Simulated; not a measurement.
**Angle-resolved view of monolayer TeO3**

Wanted: the bands by layer, the work function or ionisation potential, and valence spectra of monolayer TeO3.

Method: DFT, r2SCAN, plane-wave PAW, default files, scalar-relativistic, in the first sound run; inputs show where later runs differ.

### Step 1. Starting point

Symmetry: C2/m, No. 12, monoclinic system. The conventional cell has a = 5.169 Å, b = 8.948 Å, c = 5.074 Å, α = 90.00°, β = 108.83°, γ = 90.00°. Te has 6 O at 1.94 Å and 3 Te at 2.98 to 2.99 Å nearest. Nearest to O lie 2 Te at 1.94 Å. Nearest to O lie 2 Te at 1.94 Å. Farther neighbours and most contacts between anions are not listed.

### Step 2. The crystal that the slab is cut from

The crystal itself, as given and without relaxation, is the reference for what the surface changes.

Contents of input.yaml:

```yaml
crystal:
  lattice:
    - [2.5845838853, -4.47419041, 0.0]
    - [2.5845838853, 4.47419041, 0.0]
    - [-1.6379982118, 0.0, 4.8020633169]
  atoms:
    - { symbol: Te, position: [0.83354885, 0.16645115, 0.0] }
    - { symbol: Te, position: [0.16645115, 0.83354885, 0.0] }
    - { symbol: O, position: [0.80874248, 0.80874248, 0.7743616] }
    - { symbol: O, position: [0.57090943, 0.94969508, 0.22415717] }
    - { symbol: O, position: [0.42909057, 0.05030492, 0.77584283] }
    - { symbol: O, position: [0.94969508, 0.57090943, 0.22415717] }
    - { symbol: O, position: [0.19125752, 0.19125752, 0.2256384] }
    - { symbol: O, position: [0.05030492, 0.42909057, 0.77584283] }
kpoints:
  mp_grid: { grid: [6, 6, 6] }
scf:
  occupations: { method: fermi_dirac, width: 0.02 }
  n_extra_bands: 12
hamiltonian:
  xc: r2scan
  pseudopotentials: { kind: paw }
output:
  forces: true
  stress: true
  efg: { contact_densities: true }
  dos:
    projected: true
    de: 0.05
    e_range: [-30, 12]
    nscf_kmesh: { grid: [10, 10, 8] }
```

The run is started by

```bash
> dft run input.yaml --threads 4 --pin off --max-ram 8192MiB --backend cpu --events-out ev --progress --plain --runs-dir out
```

Numbers of over 12 decimals in the logs are rounded to 6 here.

The log of the run:

```text
scf.n_extra_bands = 12 over 34 filled bands (N_el = 68.0): the run solves 46 bands
Te: output.efg is read without spin–orbit coupling, which moves field gradients at and beside such atoms by some per cent and up to a factor of two; PAW files take it under magnetization.noncollinear and magnetization.spin_orbit
Engine: dft, aarch64-unknown-linux-gnu
Pseudopotentials: kind: paw
Pseudopotential: Te, paw, valence charge 16, recommended cutoff 500 eV (meta_gga), Te.paw
Pseudopotential: O, paw, valence charge 6, recommended cutoff 500 eV (meta_gga), O.paw
Functional definition: r2SCAN
  parameter k0 = 0.174
  parameter k1 = 0.065
  parameter a1 = 4.9479
  exchange = r2scan_x(k0 = k0, k1 = k1, a1 = a1)
  correlation = r2scan_c
Crystal: 8 atoms, lattice volume = 111.061 Å³
Basis set: ecut = 500 eV, 2805 PW (Γ), exchange–correlation on 160×160×160 points (64 copies of the dense FFT grid, shifted against one another)
Bands: 46, of which v1, the nominal top of the filled ones, is band 34 counted from 1 (33 counted from 0)
Symmetry: 4 space group operations
Space group: C2/m (ITA 12), of the structure as read, at distance tolerance 4.8e-5 Å
k-points: 68 of 216
Non-local potential: Te, projectors of the file, l = 0: 2, l = 1: 2, l = 2: 2, l = 3: 2
Non-local potential: O, projectors of the file, l = 0: 2, l = 1: 2, l = 2: 1
PAW form: soft (Blöchl's): semilocal exchange-correlation on the pseudo side does not see the compensation charge
PAW frozen core: Te, regenerated for the run's functional (the file was generated under x = pbe(κ = 0.804, μ = 0.219515), c = pbe(β = 0.066725))
PAW frozen core: O, regenerated for the run's functional (the file was generated under x = pbe(κ = 0.804, μ = 0.219515), c = pbe(β = 0.066725))
PAW one-centre angular grid: Te, 590 points (default); XC on 160 Gauss nodes
PAW one-centre angular grid: O, 302 points (default); XC on 160 Gauss nodes
Initial density: superposition of atomic densities (neutral atoms: chi_scale 0, normalization atom), corrected by the library's trained network
Initial wavefunctions: pseudopotential atomic-orbital guess
Functional: x = r2scan, c = r2scan; τ floored in thin density (d = 2e-4 eV/Å³)
SCF iter   1: F=—  HF=-17392.486206 eV  |F-HF|=—  |Δ(HF+E_count)|=         —  Δρ=1.05e-2  dr2=1.64e-1  dr2_τ=4.93e-1  ethr=1.77e-3  ⟨swp⟩=6.9  Hψ=14558  notcnv=0  defer=100
preconditioner: auto → Resta (q_TF=auto, 2.514 Å⁻¹)  ε∞=3.0  [insulator: Δε(μ)=3.013 eV  Ē_g=17.268 eV  σ=0.020 eV  W_gap=1.00  n_scr=26 (ndim 8)  ℏωp=24.4 eV  f_vac=0.187  D(μ)=0.00/eV (n_scr^D=0)  ε∞_Penn≈3.0]
SCF iter   2: F=—  HF=-17392.609127 eV  |F-HF|=—  |Δ(HF+E_count)|=   1.23e-1  Δρ=5.59e-3  dr2=2.39e-2  dr2_τ=3.24e-3  ethr=2.41e-4  ⟨swp⟩=2.8  Hψ=6167  notcnv=0  defer=266
SCF iter   3: F=—  HF=-17392.608769 eV  |F-HF|=—  |Δ(HF+E_count)|=   3.58e-4  Δρ=1.79e-3  dr2=3.41e-3  dr2_τ=2.57e-4  ethr=3.52e-5  ⟨swp⟩=2.9  Hψ=4767  notcnv=0  defer=266
SCF iter   4: F=—  HF=-17392.608609 eV  |F-HF|=—  |Δ(HF+E_count)|=   1.60e-4  Δρ=2.90e-4  dr2=6.41e-5  dr2_τ=7.13e-6  ethr=5.02e-6  ⟨swp⟩=2.0  Hψ=4572  notcnv=0  defer=266
SCF iter   5: F=—  HF=-17392.608646 eV  |F-HF|=—  |Δ(HF+E_count)|=   3.71e-5  Δρ=8.25e-5  dr2=9.39e-6  dr2_τ=5.62e-7  ethr=9.43e-8  ⟨swp⟩=2.1  Hψ=4512  notcnv=0  defer=266
SCF iter   6: F=—  HF=-17392.608649 eV  |F-HF|=—  |Δ(HF+E_count)|=   3.42e-6  Δρ=6.21e-5  dr2=3.42e-6  dr2_τ=4.31e-7  ethr=1.38e-8  ⟨swp⟩=2.0  Hψ=4434  notcnv=0  defer=266
SCF iter   7: F=—  HF=-17392.608649 eV  |F-HF|=—  |Δ(HF+E_count)|=   6.71e-7  Δρ=1.41e-5  dr2=2.27e-7  dr2_τ=1.54e-8  ethr=5.04e-9  ⟨swp⟩=2.0  Hψ=3954  notcnv=0  defer=266
SCF iter   8: F=-17392.608649 eV  HF=-17392.608649 eV  |F-HF|=1.09e-8  |Δ(HF+E_count)|=   6.93e-8  Δρ=3.47e-6  dr2=1.52e-8  dr2_τ=1.08e-9  ethr=1.47e-10  ⟨swp⟩=12.7  Hψ=15247  notcnv=0
SCF 1 converged in 8 iterations: F = -17392.608649 eV  dr2 = 1.52e-8
  greatest PAW one-centre occupation: 0.998 electrons in one spin orbital (limit 2), on the Te atom at site 1 (counted from 0), in its partial waves of l = 2
NSCF: frozen V_eff on 227 k-points
SCF converged after 8 iterations
Free energy (F): -17392.608649 eV
Harris-Foulkes:  -17392.608649 eV  (|F-HF|=1.09e-8)
Internal energy: -17392.608649 eV  (E = F + TS)
E sigma→0 (E₀):  -17392.608649 eV
Fermi energy:    6.112883 eV
--- Per-component energies (eV) ---
  E_band       = -780.892401
  E_kinetic    = 1426.140071
  E_local      = -6064.180061  (includes V_loc(G=0)·N_el)
  E_nonlocal   = -333.024099
  E_hartree    = 3005.781335
  E_xc         = -667.836694
  E_vxc        = -855.991056  (∫ρ·V_xc dr)
  E_paw        = -10344.290324  (= ΣΔE_a)
  E_vpaw       = -1020.986997  (= ΣTr[D̂ρ^β])
  E_aug_tail   = 0.006012  (compensation charges beyond the density's cutoff)
  E_vtau       = 55.576777  (kinetic-family band-sum trace: ∫τ·v_τ [+ j·A + Jᵃ·Aᵃ] dr)
  E_ewald      = -4415.582956
  E_core_change = 0.378065  (= ΣΔE_core)
  E_smearing   = -0.000000  (= −TS)
  E_closure    = 0.000000  (closes the sum)
  Σ components = -17392.608649   (vs F -17392.608649, Δ=0.00e0)
--- Forces (eV/Å), atoms counted from 1 ---
  atom   1  Te     0.00000000     0.01052842     0.00000000
  atom   2  Te     0.00000000    -0.01052842     0.00000000
  atom   3  O     -0.04207174     0.00000000    -0.04710842
  atom   4  O     -0.01425767    -0.02936452     0.04451356
  atom   5  O      0.01425767     0.02936452    -0.04451356
  atom   6  O     -0.01425767     0.02936452     0.04451356
  atom   7  O      0.04207174     0.00000000     0.04710842
  atom   8  O      0.01425767    -0.02936452    -0.04451356
  max |Σ_I F_I| component: 6.94e-18 eV/Å
--- Stress (GPa, compression-positive) ---
        0.918968       0.000000      -0.031316
        0.000000       0.954726       0.000000
       -0.031321       0.000000       0.948024
  P = ⅓ Tr σ = 0.9406 GPa (9.406 kbar)
--- PAW observables at the nuclei: V_zz in 10²¹ V/m², potentials from the cell's mean, atoms counted from 1 ---
  atom   1  Te V_zz =    +5.716135   η = 0.0744   by run symmetry: allowed
            electrostatic potential = -8642.316026 V   contact ρ = 1467702.813478 e/Å³
  atom   2  Te V_zz =    +5.716135   η = 0.0744   by run symmetry: allowed
            electrostatic potential = -8642.316026 V   contact ρ = 1467702.813478 e/Å³
  atom   3  O  V_zz =   +12.657696   η = 0.8955   by run symmetry: allowed
            electrostatic potential = -622.125868 V   contact ρ = 2155.403905 e/Å³
  atom   4  O  V_zz =   +12.615451   η = 0.8989   by run symmetry: allowed
            electrostatic potential = -622.113047 V   contact ρ = 2155.299962 e/Å³
  atom   5  O  V_zz =   +12.615451   η = 0.8989   by run symmetry: allowed
            electrostatic potential = -622.113047 V   contact ρ = 2155.299962 e/Å³
  atom   6  O  V_zz =   +12.615451   η = 0.8989   by run symmetry: allowed
            electrostatic potential = -622.113047 V   contact ρ = 2155.299962 e/Å³
  atom   7  O  V_zz =   +12.657696   η = 0.8955   by run symmetry: allowed
            electrostatic potential = -622.125868 V   contact ρ = 2155.403905 e/Å³
  atom   8  O  V_zz =   +12.615451   η = 0.8989   by run symmetry: allowed
            electrostatic potential = -622.113047 V   contact ρ = 2155.299962 e/Å³
--- Band table (eV; the first three rows and the last of 68) ---
  k-point 0: bands = [... 30 lower, 4.1634, 4.1861, 4.2692, 4.3673, 7.5528, 10.4361, 11.7926, 14.4320, ... 8 higher]
  k-point 1: bands = [... 30 lower, 4.1750, 4.1879, 4.2515, 4.2647, 7.7780, 10.4319, 11.7791, 14.4897, ... 8 higher]
  k-point 2: bands = [... 30 lower, 4.1365, 4.2110, 4.2683, 4.2717, 8.1674, 10.4444, 11.7507, 14.4506, ... 8 higher]
  k-point 67: bands = [... 30 lower, 4.0595, 4.0746, 4.2437, 4.3406, 9.4331, 10.0067, 12.7497, 13.4733, ... 8 higher]
```

Run time: 35 s. Hardware: 4 threads of Arm Neoverse V1, shared host; peak memory 1.1 GiB; 2.3 min of CPU time.

Numbers from this step:

```
free energy                                    : -17392.6086 eV
Fermi energy                                   : 6.113 eV
symmetry operations                            : 4
pressure                                       : 0.9406 GPa
gap on the k-mesh                              : 2.911 eV
zero of energy                                 : valence-band maximum
share of occupied states in no projected shell : 0.013 of the occupied states in the window
```

The DOS has structure finer than the step of the table below, so its rows give means over 2 eV, whole bins alone (the curve runs from -23.0 to 13.4 eV). Peaks (eV: height): total -18.8: 12.6, -17.1: 12.3, -1.1: 10.7, -0.4: 18.1; O 2p -4.5: 6.54, -3.8: 3.77, -1.1: 10.3, -0.4: 17.6; Te 5p -18.8: 3.01, 9.4: 3.73, 9.9: 3.37, 10.2: 3.15; O 2s -20.8: 1.83, -18.8: 9.04, -18.0: 4.44, -17.1: 11.7; Te 5s -20.8: 0.820, -9.9: 0.760, 4.7: 1.28, 5.4: 1.46.

The DOS by E, zero at the valence-band maximum; means over each step; values in states/eV/cell:

| E (eV) | total | O 2p | Te 5p | O 2s | Te 5s | Te 4d |
| --- | --- | --- | --- | --- | --- | --- |
| -20 | 1.44 | 0.0891 | 0.198 | 0.882 | 0.257 | 0.00274 |
| -18 | 4.04 | 0.0728 | 0.554 | 3.36 | 0.0114 | 0.0214 |
| -16 | 0.0958 | 8.5e-4 | 9.5e-4 | 0.0923 | 2.0e-4 | 0.00103 |
| -14 | 0 | 0 | 0 | 0 | 0 | 0 |
| -12 | 0.224 | 0.0902 | 0.00231 | 0.00906 | 0.121 | 9.1e-5 |
| -10 | 0.776 | 0.307 | 0.0244 | 0.0967 | 0.342 | 4.7e-4 |
| -8 | 0.846 | 0.340 | 0.0380 | 0.202 | 0.258 | 3.8e-4 |
| -6 | 1.91 | 1.21 | 0.479 | 0.147 | 0.0373 | 0.00150 |
| -4 | 3.59 | 2.58 | 0.612 | 0.334 | 0.00144 | 0.00548 |
| -2 | 4.60 | 4.33 | 0.0873 | 0.0476 | 0.00703 | 0.0127 |
| 0 | 6.05 | 5.89 | 0.0230 | 0.0447 | 0.00198 | 0.00789 |
| 2 | 9.8e-4 | 4.5e-4 | 0 | 8.4e-5 | 4.1e-4 | 2.4e-7 |
| 4 | 0.997 | 0.517 | 0.00687 | 0.0500 | 0.392 | 2.0e-4 |
| 6 | 1.00 | 0.574 | 8.5e-4 | 0.0115 | 0.394 | 8.7e-5 |
| 8 | 1.59 | 0.279 | 1.03 | 0.190 | 0.00267 | 4.0e-4 |
| 10 | 3.42 | 0.913 | 2.07 | 0.190 | 0.00772 | 3.6e-4 |
| 12 | 1.94 | 0.336 | 0.595 | 0.0168 | 0.00270 | 7.8e-5 |

Recipe: projected DOS times atomic cross section and asymmetry factor (unpolarised light, 54.7° from the beam), occupied states only, Fermi edge at 300 K, a Lorentzian width of 0.1 eV growing by 0 eV per eV of binding energy, and a resolution of 0.6 eV. Curves are cut 10 eV under the photon energy, above any shell that the free atom's threshold puts out of reach, or at the lower edge of the window: 11.2 eV at 21.2 eV, 23 eV at 60 eV, 23 eV at 150 eV, 23 eV at 1486.7 eV and 23 eV at 5950 eV. Matrix elements of the solid and inelastic losses aren't modelled, nor non-dipole terms, which matter above 3 keV.

How the area divides among the shells (%):

| shell | 21.2 eV | 60 eV | 150 eV | 1486.7 eV | 5950 eV |
| --- | --- | --- | --- | --- | --- |
| Te 5s | 0.1 | 0.5 | 1.3 | 11.5 | 29.6 |
| Te 5p | 4.2 | 0.6 | 1.1 | 14.8 | 25.7 |
| Te 4d | 0.0 | 0.9 | 0.1 | 3.1 | 1.6 |
| O 2s | 0.0 | 14.0 | 34.6 | 59.7 | 41.2 |
| O 2p | 95.8 | 84.0 | 62.8 | 10.9 | 1.9 |

### Step 3. Relaxation

System of this step: TeO3. The cell holds 8 atoms: 6 O and 2 Te. Its edges and angles: a = 5.167 Å, b = 5.167 Å, c = 17.167 Å, α = 90.0°, β = 90.0°, γ = 120.0°. It derives from TeO3. How the cell was made: sheets cut from a layered crystal; 1 sheet. Regions: L1, 3 atoms (3 O); L2, 2 atoms (2 Te); L3, 3 atoms (3 O). Vacuum lies along c.

Levels and vacuum steps follow bond lengths, so the atoms are relaxed first. A dispersion term is on.

Contents of input.yaml:

```yaml
crystal:
  lattice:
    - [5.167054643, 0.0, 0.0]
    - [-2.581413762, 4.476020183, 0.0]
    - [0.0, 0.0, 17.167059767]
  atoms:
    - { symbol: O, position: [0.802879043, 0.802879043, 0.5631168] }
    - { symbol: O, position: [0.183000323, 0.561785973, 0.562702463] }
    - { symbol: O, position: [0.561785973, 0.183000323, 0.562702463] }
    - { symbol: Te, position: [0.516670334, 0.849572634, 0.5] }
    - { symbol: Te, position: [0.849572634, 0.516670334, 0.5] }
    - { symbol: O, position: [0.183242645, 0.804456995, 0.437297537] }
    - { symbol: O, position: [0.804456995, 0.183242645, 0.437297537] }
    - { symbol: O, position: [0.563363925, 0.563363925, 0.4368832] }
kpoints:
  mp_grid: { grid: [6, 6, 1] }
scf:
  occupations: { method: fermi_dirac, width: 0.02 }
  n_extra_bands: 8
hamiltonian:
  xc: r2scan
  pseudopotentials: { kind: paw }
  dispersion: d3bj
output:
  forces: true
  write_potential: true
  volumetric_format: []
relax:
  f_tol: 0.03
  max_steps: 45
```

The log of the run:

```text
Warning: the engine holds no damping parameters fitted to this dispersion correction and functional, so the run takes those fitted to r2scan beside the three-body term, which d3bj leaves out (hamiltonian.dispersion, under Limitations)
[...]
Crystal: 8 atoms, lattice volume = 397.037 Å³
Basis set: ecut = 500 eV, 10119 PW (Γ), exchange–correlation on 160×160×512 points (64 copies of the dense FFT grid, shifted against one another)
Bands: 42, of which v1, the nominal top of the filled ones, is band 34 counted from 1 (33 counted from 0)
Symmetry: 4 space group operations
[...]
k-points: 13 of 36
[...]
SCF iter   1: F=—  HF=-17392.770048 eV  |F-HF|=—  |Δ(HF+E_count)|=         —  Δρ=5.73e-3  dr2=1.86e-1  dr2_τ=4.87e-1  ethr=1.77e-3  ⟨swp⟩=7.2  Hψ=2642  notcnv=0  defer=1
[...]
SCF iter   6: F=-17392.880763 eV  HF=-17392.880766 eV  |F-HF|=3.41e-6  |Δ(HF+E_count)|=   6.27e-6  Δρ=3.60e-5  dr2=4.35e-6  dr2_τ=5.22e-7  ethr=8.69e-9  ⟨swp⟩=9.9  Hψ=4425  notcnv=0
SCF 1 converged in 6 iterations: F = -17392.880763 eV  dr2 = 4.35e-6
[...]
relax step   1: F+E_penalty+E_count = -17392.88076308 eV  Δ(F+E_penalty+E_count) = +0.000e0 eV  max|allowed force component| = 9.607e-2 eV/Å  Δτ_max = 0.0000 Å  (6 SCF iters, dr2 threshold 2.25e-5 eV, accepted)
[...]
iter 1 solved again at ethr=4.37e-6 eV; its pass at ethr=3.10e-3 eV (dr2=2.97e-3 eV) is discarded
[...]
SCF iter   6: F=-17392.881621 eV  HF=-17392.881621 eV  |F-HF|=3.19e-8  |Δ(HF+E_count)|=   3.02e-7  Δρ=5.30e-6  dr2=4.06e-8  dr2_τ=6.75e-9  ethr=1.47e-10  ⟨swp⟩=9.0  Hψ=4155  notcnv=0
SCF 2 converged in 6 iterations: F = -17392.881621 eV  dr2 = 4.06e-8
relax step   2: F+E_penalty+E_count = -17392.88162123 eV  Δ(F+E_penalty+E_count) = -8.581e-4 eV  max|allowed force component| = 8.376e-2 eV/Å  Δτ_max = 0.0082 Å  (6 SCF iters, accepted)
SCF iter   1: F=—  HF=-17392.882007 eV  |F-HF|=—  |Δ(HF+E_count)|=         —  Δρ=4.02e-4  dr2=7.19e-4  dr2_τ=1.16e-3  ethr=5.61e-6  ⟨swp⟩=2.9  Hψ=1114  notcnv=0  defer=44
[...]
SCF iter   5: F=-17392.882130 eV  HF=-17392.882130 eV  |F-HF|=1.44e-8  |Δ(HF+E_count)|=   3.93e-7  Δρ=3.99e-6  dr2=2.58e-8  dr2_τ=5.56e-9  ethr=1.47e-10  ⟨swp⟩=10.0  Hψ=3880  notcnv=0
SCF 3 converged in 5 iterations: F = -17392.882130 eV  dr2 = 2.58e-8
relax step   3: F+E_penalty+E_count = -17392.88213016 eV  Δ(F+E_penalty+E_count) = -5.089e-4 eV  max|allowed force component| = 5.849e-3 eV/Å  Δτ_max = 0.0027 Å  (5 SCF iters, accepted)
NSCF: frozen V_eff on 13 k-points
the band table was solved once a step of the walk had ended and its energy, with any forces and stress, was formed, with the checks that follow a solve (3640 applications of the Hamiltonian). They found nothing against the state; the energy, forces and stress were not computed again (output.eigenvalues in the input reference)
[...]
SCF iter   2: F=-17392.882130 eV  HF=-17392.882130 eV  |F-HF|=6.42e-9  |Δ(HF+E_count)|=   1.21e-8  Δρ=2.01e-6  dr2=5.54e-9  dr2_τ=7.55e-10  ethr=3.79e-11  ⟨swp⟩=9.0  Hψ=3325  notcnv=0
SCF 4 converged in 2 iterations: F = -17392.882130 eV  dr2 = 5.54e-9
[...]
WARN: The output density's exchange-correlation potential varies sharply where the density is thin. Do not read a vacuum level from v_tot or v_xc, or from such a field of the output density. On a cell that repeats whose density bears no net charge and no dipole along the vacuum's axis use v_es (v_loc + v_h of the components); under efield.dipole_correction with no amplitude use v_es + v_field, which holds any externa [...]
SCF converged after 2 iterations
Free energy (F): -17392.882130 eV
[...]
Internal energy: -17392.882130 eV  (E = F + TS)
E sigma→0 (E₀):  -17392.882130 eV
Fermi energy:    -3.968616 eV
[...]
--- Forces (eV/Å), atoms counted from 1 ---
  atom   1  O      0.00339085     0.00586991     0.00060035
  atom   2  O     -0.00281797     0.00277003    -0.00175354
  atom   3  O      0.00380740    -0.00105722    -0.00175354
  atom   4  Te     0.00081151    -0.00046878     0.00000000
  atom   5  Te    -0.00081151     0.00046878     0.00000000
  atom   6  O      0.00281797    -0.00277003     0.00175354
  atom   7  O     -0.00380740     0.00105722     0.00175354
  atom   8  O     -0.00339085    -0.00586991    -0.00060035
  max |Σ_I F_I| component: 1.73e-18 eV/Å
--- Band table (eV; the first three rows and the last of 13) ---
  k-point 0: bands = [... 30 lower, -5.9769, -5.9757, -5.9612, -5.9577, -2.2969, 0.1941, 1.5516, 3.9209, ... 4 higher]
  k-point 1: bands = [... 30 lower, -6.0947, -6.0546, -5.8589, -5.8357, -1.9344, 0.1527, 1.7892, 3.8612, ... 4 higher]
  k-point 2: bands = [... 30 lower, -6.1821, -5.9909, -5.8438, -5.7686, -1.2548, -0.0249, 2.2422, 3.4777, ... 4 higher]
  k-point 12: bands = [... 30 lower, -6.1987, -5.8971, -5.8877, -5.7606, -0.8363, -0.2452, 2.5996, 2.9900, ... 4 higher]
--- Relaxed structure (3 steps of the walk, 3 accepted, 0 SCFs on fresh bases) ---
  F+E_penalty+E_count = -17392.88213016 eV   max|allowed force component| = 5.849e-3 eV/Å
  atoms:
    - { symbol: O, position: [0.803291, 0.803291, 0.563142] }
    - { symbol: O, position: [0.183160, 0.562389, 0.563060] }
    - { symbol: O, position: [0.562389, 0.183160, 0.563060] }
    - { symbol: Te, position: [0.516417, 0.849826, 0.5] }
    - { symbol: Te, position: [0.849826, 0.516417, 0.5] }
    - { symbol: O, position: [0.183083, 0.803854, 0.436940] }
    - { symbol: O, position: [0.803854, 0.183083, 0.436940] }
    - { symbol: O, position: [0.562952, 0.562952, 0.436858] }
```

The job ended after 33 s (4 threads; peak memory 1.7 GiB).

Relaxation path:

| step | energy less that of the first step (eV) | largest force component (eV/Å) |
| --- | --- | --- |
| 1 | 0.0000 | 0.0961 |
| 2 | -0.0009 | 0.0838 |
| 3 | -0.0014 | 0.0058 |

Forces are held to the 4 operations that the run works with; a distortion that breaks them can't arise in this run.

This step gave:

* free energy: -17392.8821 eV
* Fermi energy: -3.969 eV
* gap on the k-mesh: 3.370 eV
* ionisation potential, upper face: 9.630 eV
* upper vacuum level less the lowest empty level (Kohn–Sham affinity): 6.260 eV
* ionisation potential, lower face: 9.630 eV

(Continued in part 2 of 4.)

[Logs are printed without paths, hosts, clocks, repeated set-up lines and the standing remarks that a program may print on its own settings, such as how far it seeks lower states.]

[Hosts, paths, dates, database ids (printed as entryN), source tags and the programs' standing remarks are cut or masked in the printed files.]

[Maps of the electrostatic potential energy from the program leave out the sawtooth potential of an applied field or a dipole correction, so their vacuum need not be flat; work functions include it.]
